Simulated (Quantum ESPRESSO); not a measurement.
# Simulated XPS, UPS and emission spectra of TlBr, part 16 of 17

Aim: the valence spectrum of TlBr from He I to hard X-rays, and which orbitals make each feature.

Quantum ESPRESSO 7.5; DFT, PBE, plane waves, ultrasoft GBRV pseudopotentials, scalar-relativistic (the session's first sound run).

So far. Step 13 (Other settings: self-consistent run: diagonalization = …): Against step 2 (now other solver), the free energy stays within 0.05 meV an atom, the gap on the k-mesh stays at 1.86 eV and the pressure goes from 0.52 to 0.45 GPa. The two runs end at the same energy. Step 15 (Projected DOS and spectra: diagonalization = "paro"): The gap from the DOS mesh moves by 0.00 eV at most against the base run, so this change doesn't matter for them.

### Step 17. Other settings: levels for the DOS

Level of this step: DFT, PBE, plane waves, ultrasoft GBRV pseudopotentials, scalar-relativistic; changed: smearing = "mv", degauss = 0.01984, diagonalization = "rmm-davidson" (Quantum ESPRESSO).

The levels for the density of states are solved on the fixed potential, without another SCF cycle.

nscf.in

```
&control
  calculation = 'nscf'
  prefix = 'pes'
  outdir = './tmp'
  pseudo_dir = './pp'
  verbosity = 'high'
/
&system
  ibrav = 0
  nat = 2
  ntyp = 2
  ecutwfc = 40.0
  ecutrho = 200.0
  occupations = 'smearing'
  nbnd = 18
  smearing = 'mv'
  degauss = 0.01984
/
&electrons
  conv_thr = 1.2e-08
  mixing_beta = 0.5
  electron_maxstep = 120
  diagonalization = 'rmm-davidson'
  diago_full_acc = .true.
/
ATOMIC_SPECIES
Tl 204.3800 tl_pbe_v1.2.uspp.F.UPF
Br 79.9040 br_pbe_v1.4.uspp.F.UPF
CELL_PARAMETERS angstrom
 3.980000000 0.000000000 0.000000000
 0.000000000 3.980000000 0.000000000
 0.000000000 0.000000000 3.980000000
ATOMIC_POSITIONS crystal
Tl 0.000000000 0.000000000 0.000000000
Br 0.500000000 0.500000000 0.500000000
K_POINTS automatic
10 10 10 0 0 0
```

The run is started by

```bash
$ OMP_NUM_THREADS=1 mpirun -n 4 pw.x -nk 4 -in nscf.in > nscf.out
```

What it wrote:

```text
[banner, memory and clock lines left out]
Program PWSCF v.7.5 starts

          URL

     Atomic positions and unit cell read from directory:
     ./tmp/pes.save/

     Message from routine setup:
     using ibrav=0 with symmetry is DISCOURAGED, use correct ibrav instead

     G-vector sticks info

     bravais-lattice index     =            0
     lattice parameter (alat)  =       7.5211  a.u.
     unit-cell volume          =     425.4473 (a.u.)^3
     number of atoms/cell      =            2
     number of atomic types    =            2
     number of electrons       =        20.00
     number of Kohn-Sham states=           18
     kinetic-energy cutoff     =      40.0000  Ry
     charge density cutoff     =     200.0000  Ry
     Exchange-correlation=  SLA  PW   PBX  PBC
                           (   1   4   3   4   0   0   0)

     celldm(1)=   7.521110  celldm(2)=   0.000000  celldm(3)=   0.000000
     celldm(4)=   0.000000  celldm(5)=   0.000000  celldm(6)=   0.000000

     crystal axes: (cart. coord. in units of alat)
               a(1) = (   1.000000   0.000000   0.000000 )
               a(2) = (   0.000000   1.000000   0.000000 )
               a(3) = (   0.000000   0.000000   1.000000 )

     reciprocal axes: (cart. coord. in units 2 pi/alat)
               b(1) = (  1.000000  0.000000  0.000000 )
               b(2) = (  0.000000  1.000000  0.000000 )
               b(3) = (  0.000000  0.000000  1.000000 )

     PseudoPot. # 1 for Tl read from file:
     ./pp/tl_pbe_v1.2.uspp.F.UPF
     Pseudo is Ultrasoft + core correction, Zval = 13.0
     Generated by new atomic code, or converted to UPF format
     Using radial grid of  899 points,  6 beta functions with:
                l(1) =   0
                l(2) =   0
                l(3) =   1
                l(4) =   1
                l(5) =   2
                l(6) =   2
     Q(r) pseudized with  6 coefficients,  rinner =    1.100   1.100   1.100
                                                       1.100   1.100

     PseudoPot. # 2 for Br read from file:
     ./pp/br_pbe_v1.4.uspp.F.UPF
     Pseudo is Ultrasoft + core correction, Zval =  7.0
     Generated by new atomic code, or converted to UPF format
     Using radial grid of  879 points,  6 beta functions with:
                l(1) =   0
                l(2) =   0
                l(3) =   1
                l(4) =   1
                l(5) =   2
                l(6) =   2
     Q(r) pseudized with  8 coefficients,  rinner =    1.100   1.100   1.100
                                                       1.100   1.100

     atomic species   valence    mass     pseudopotential
     Tl               13.00   204.38000     Tl( 1.00)
     Br                7.00    79.90400     Br( 1.00)

     48 Sym. Ops., with inversion, found

                                    s                        frac. trans.

      isym =  1     identity

 cryst.   s( 1) = (     1          0          0      )
                  (     0          1          0      )
                  (     0          0          1      )

 cart.    s( 1) = (  1.0000000  0.0000000  0.0000000 )
                  (  0.0000000  1.0000000  0.0000000 )
                  (  0.0000000  0.0000000  1.0000000 )

      isym =  2     180 deg rotation - cart. axis [0,0,1]

 cryst.   s( 2) = (    -1          0          0      )
                  (     0         -1          0      )
                  (     0          0          1      )

 cart.    s( 2) = ( -1.0000000  0.0000000  0.0000000 )
                  (  0.0000000 -1.0000000  0.0000000 )
                  (  0.0000000  0.0000000  1.0000000 )

      isym =  3     180 deg rotation - cart. axis [0,1,0]

 cryst.   s( 3) = (    -1          0          0      )
                  (     0          1          0      )
                  (     0          0         -1      )

 cart.    s( 3) = ( -1.0000000  0.0000000  0.0000000 )
                  (  0.0000000  1.0000000  0.0000000 )
                  (  0.0000000  0.0000000 -1.0000000 )

      isym =  4     180 deg rotation - cart. axis [1,0,0]

 cryst.   s( 4) = (     1          0          0      )
                  (     0         -1          0      )
                  (     0          0         -1      )

 cart.    s( 4) = (  1.0000000  0.0000000  0.0000000 )
                  (  0.0000000 -1.0000000  0.0000000 )
                  (  0.0000000  0.0000000 -1.0000000 )

      isym =  5     180 deg rotation - cart. axis [1,1,0]

 cryst.   s( 5) = (     0          1          0      )
[...]
cart.    s( 5) = (  0.0000000  1.0000000  0.0000000 )
[...]
isym =  6     180 deg rotation - cart. axis [1,-1,0]

 cryst.   s( 6) = (     0         -1          0      )
[...]
cart.    s( 6) = (  0.0000000 -1.0000000  0.0000000 )
[...]
isym =  7      90 deg rotation - cart. axis [0,0,-1]

 cryst.   s( 7) = (     0         -1          0      )
[...]
cart.    s( 7) = (  0.0000000  1.0000000  0.0000000 )
[...]
isym =  8      90 deg rotation - cart. axis [0,0,1]

 cryst.   s( 8) = (     0          1          0      )
[...]
cart.    s( 8) = (  0.0000000 -1.0000000  0.0000000 )
[...]
isym =  9     180 deg rotation - cart. axis [1,0,1]

 cryst.   s( 9) = (     0          0          1      )
[...]
cart.    s( 9) = (  0.0000000  0.0000000  1.0000000 )
[...]
isym = 10     180 deg rotation - cart. axis [-1,0,1]

 cryst.   s(10) = (     0          0         -1      )
[...]
cart.    s(10) = (  0.0000000  0.0000000 -1.0000000 )
[...]
isym = 11      90 deg rotation - cart. axis [0,1,0]

 cryst.   s(11) = (     0          0         -1      )
[...]
cart.    s(11) = (  0.0000000  0.0000000  1.0000000 )
[...]
isym = 12      90 deg rotation - cart. axis [0,-1,0]

 cryst.   s(12) = (     0          0          1      )
[...]
cart.    s(12) = (  0.0000000  0.0000000 -1.0000000 )
[...]
isym = 13     180 deg rotation - cart. axis [0,1,1]

 cryst.   s(13) = (    -1          0          0      )
[...]
cart.    s(13) = ( -1.0000000  0.0000000  0.0000000 )
[...]
isym = 14     180 deg rotation - cart. axis [0,1,-1]

 cryst.   s(14) = (    -1          0          0      )
[...]
cart.    s(14) = ( -1.0000000  0.0000000  0.0000000 )
[...]
isym = 15      90 deg rotation - cart. axis [-1,0,0]

[...]
Computing kpt #:     3  of    14 on this pool

     Computing kpt #:     4  of    14 on this pool

     Computing kpt #:     5  of    14 on this pool

     Computing kpt #:     6  of    14 on this pool

     Computing kpt #:     7  of    14 on this pool

     Computing kpt #:     8  of    14 on this pool

     Computing kpt #:     9  of    14 on this pool

     Computing kpt #:    10  of    14 on this pool

     Computing kpt #:    11  of    14 on this pool

     Computing kpt #:    12  of    14 on this pool

     Computing kpt #:    13  of    14 on this pool

     Computing kpt #:    14  of    14 on this pool

     ethr =  6.00E-11,  avg # of iterations = 57.1

     End of band structure calculation

          k = 0.0000 0.0000 0.0000 (  1839 PWs)   bands (ev):

    -8.4461  -4.8158  -4.8158  -4.6391  -4.6391  -4.6391   0.6365   3.9870
     3.9870   3.9870  12.3180  12.3180  12.5171  12.5171  12.5171  16.4456
    18.7658  18.7658

     occupation numbers
     1.0000   1.0000   1.0000   1.0000   1.0000   1.0000   1.0000   1.0000
     1.0000   1.0000   0.0000   0.0000   0.0000   0.0000   0.0000   0.0000
     0.0000   0.0000

          k = 0.0000 0.0000 0.1000 (  1819 PWs)   bands (ev):

    -8.4248  -4.8145  -4.8030  -4.6445  -4.6445  -4.6382   0.5487   4.0303
     4.0303   4.0406  11.3748  12.3744  12.3744  12.3801  13.1821  17.0539
    18.5643  18.5643

     occupation numbers
     1.0000   1.0000   1.0000   1.0000   1.0000   1.0000   1.0000   1.0000
     1.0000   1.0000   0.0000   0.0000   0.0000   0.0000   0.0000   0.0000
     0.0000   0.0000

          k = 0.0000 0.0000 0.2000 (  1823 PWs)   bands (ev):

    -8.3679  -4.8119  -4.7706  -4.6597  -4.6597  -4.6368   0.3216   4.1475
     4.1475   4.2213  10.0438  12.0032  12.0032  12.5616  14.2057  17.9884
    18.2031  18.4617

     occupation numbers
     1.0000   1.0000   1.0000   1.0000   1.0000   1.0000   1.0000   1.0000
     1.0000   1.0000   0.0000   0.0000   0.0000   0.0000   0.0000   0.0000
     0.0000   0.0000

          k = 0.0000 0.0000 0.3000 (  1823 PWs)   bands (ev):

    -8.2949  -4.8090  -4.7307  -4.6782  -4.6782  -4.6353   0.0480   4.3015
     4.3015   4.5542   8.7325  11.5517  11.5517  12.8410  15.6219  16.8749
    18.7240  18.7240

     occupation numbers
     1.0000   1.0000   1.0000   1.0000   1.0000   1.0000   1.0000   1.0000
     1.0000   1.0000   0.0000   0.0000   0.0000   0.0000   0.0000   0.0000
     0.0000   0.0000

          k = 0.0000 0.0000 0.4000 (  1819 PWs)   bands (ev):

[...]
18.8581  19.3222

     occupation numbers
[...]
0.0000   0.0000

          k = 0.0000 0.0000-0.5000 (  1840 PWs)   bands (ev):

[...]
18.8688  19.8714

     occupation numbers
[...]
0.0000   0.0000

          k = 0.0000 0.1000 0.1000 (  1829 PWs)   bands (ev):

[...]
18.0254  18.5448

     occupation numbers
[...]
0.0000   0.0000

          k = 0.0000 0.1000 0.2000 (  1826 PWs)   bands (ev):

[...]
occupation numbers
[...]
k = 0.0000 0.1000 0.3000 (  1823 PWs)   bands (ev):

[...]
occupation numbers
[...]
k = 0.0000 0.1000 0.4000 (  1828 PWs)   bands (ev):

[...]
occupation numbers
[...]
k = 0.0000 0.1000-0.5000 (  1824 PWs)   bands (ev):

[...]
occupation numbers
[...]
k = 0.0000 0.2000 0.2000 (  1829 PWs)   bands (ev):

[...]
occupation numbers
[...]
k = 0.0000 0.2000 0.3000 (  1817 PWs)   bands (ev):

[...]
occupation numbers
[...]
k = 0.0000 0.2000 0.4000 (  1825 PWs)   bands (ev):

[...]
occupation numbers
[...]
k = 0.0000 0.2000-0.5000 (  1828 PWs)   bands (ev):

[...]
occupation numbers
[...]
k = 0.0000 0.3000 0.3000 (  1819 PWs)   bands (ev):

[...]
occupation numbers
[...]
k = 0.0000 0.3000 0.4000 (  1817 PWs)   bands (ev):

[...]
k = 0.0000 0.3000-0.5000 (  1820 PWs)   bands (ev):

[...]
k = 0.0000 0.4000 0.4000 (  1800 PWs)   bands (ev):

[...]
k = 0.0000 0.4000-0.5000 (  1808 PWs)   bands (ev):

[...]
k = 0.0000-0.5000-0.5000 (  1772 PWs)   bands (ev):

[...]
k = 0.1000 0.1000 0.1000 (  1830 PWs)   bands (ev):

[...]
k = 0.1000 0.1000-0.5000 (  1810 PWs)   bands (ev):

[...]
k = 0.1000 0.2000-0.5000 (  1816 PWs)   bands (ev):

[...]
k = 0.1000 0.3000-0.5000 (  1824 PWs)   bands (ev):

[...]
k = 0.1000 0.4000-0.5000 (  1804 PWs)   bands (ev):

[...]
k = 0.1000-0.5000-0.5000 (  1812 PWs)   bands (ev):

[...]
k = 0.2000 0.2000 0.4000 (  1821 PWs)   bands (ev):

[...]
k = 0.2000 0.2000-0.5000 (  1802 PWs)   bands (ev):

[...]
k = 0.2000 0.3000 0.3000 (  1819 PWs)   bands (ev):

[...]
k = 0.2000 0.3000 0.4000 (  1816 PWs)   bands (ev):

[...]
k = 0.2000 0.3000-0.5000 (  1804 PWs)   bands (ev):

[...]
k = 0.2000 0.4000 0.4000 (  1802 PWs)   bands (ev):

[...]
k = 0.2000 0.4000-0.5000 (  1806 PWs)   bands (ev):

[...]
k = 0.2000-0.5000-0.5000 (  1808 PWs)   bands (ev):

[...]
k = 0.3000 0.3000 0.3000 (  1803 PWs)   bands (ev):

[...]
k = 0.3000 0.3000 0.4000 (  1811 PWs)   bands (ev):

[...]
k = 0.3000 0.3000-0.5000 (  1818 PWs)   bands (ev):

[...]
occupation numbers
[...]
k = 0.3000 0.4000 0.4000 (  1808 PWs)   bands (ev):

[...]
occupation numbers
[...]
k = 0.3000 0.4000-0.5000 (  1810 PWs)   bands (ev):

[...]
occupation numbers
[...]
k = 0.3000-0.5000-0.5000 (  1800 PWs)   bands (ev):

[...]
occupation numbers
[...]
k = 0.4000 0.4000 0.4000 (  1820 PWs)   bands (ev):

[...]
21.3736  21.8663

     occupation numbers
[...]
0.0000   0.0000

          k = 0.4000 0.4000-0.5000 (  1820 PWs)   bands (ev):

[...]
21.7660  21.9488

     occupation numbers
[...]
0.0000   0.0000

          k = 0.4000-0.5000-0.5000 (  1828 PWs)   bands (ev):

    -7.9279  -4.7650  -4.7650  -4.7603  -4.5994  -4.5842   2.3940   3.2443
     3.2443   3.4679   7.6814   7.6814   7.7993  17.2573  17.9286  17.9286
    21.7786  22.0663

     occupation numbers
     1.0000   1.0000   1.0000   1.0000   1.0000   1.0000   1.0000   1.0000
     1.0000   1.0000   0.0000   0.0000   0.0000   0.0000   0.0000   0.0000
     0.0000   0.0000

          k =-0.5000-0.5000-0.5000 (  1856 PWs)   bands (ev):

    -7.9090  -4.7742  -4.7742  -4.7742  -4.5843  -4.5843   2.5295   3.3727
     3.3727   3.3727   7.4341   7.4341   7.4341  18.1187  18.1187  18.1187
    21.5669  22.1347

     occupation numbers
     1.0000   1.0000   1.0000   1.0000   1.0000   1.0000   1.0000   1.0000
     1.0000   1.0000   0.0000   0.0000   0.0000   0.0000   0.0000   0.0000
     0.0000   0.0000

     the Fermi energy is     6.4013 ev
     (compare with:     6.4007 eV, computed in scf)

     XML data file, pseudopotentials, collected wavefunctions

                                        0.00s GPU  (     829 calls)
```

Elapsed: 7.9 s, on 4 MPI ranks of Arm Neoverse V1, shared host; 31 s of CPU time.

The run finished with changed settings (smearing = "mv", degauss = 0.01984 and diagonalization = "rmm-davidson"); it serves as a test.

[end of part 16 of 17]

[Logs are printed without paths, hosts, clocks, repeated set-up lines and the standing remarks that a program may print on its own settings, such as how far it seeks lower states.]

[Hosts, paths, dates, database ids (printed as entryN), source tags and the programs' standing remarks are cut or masked in the printed files.]

[Maps of the electrostatic potential energy from the unnamed code leave out the sawtooth potential of an applied field or a dipole correction, so their vacuum need not be flat; work functions include it.]

[Peak lists hold at most the 14 tallest peaks of each spectrum; further lines can be left out.]
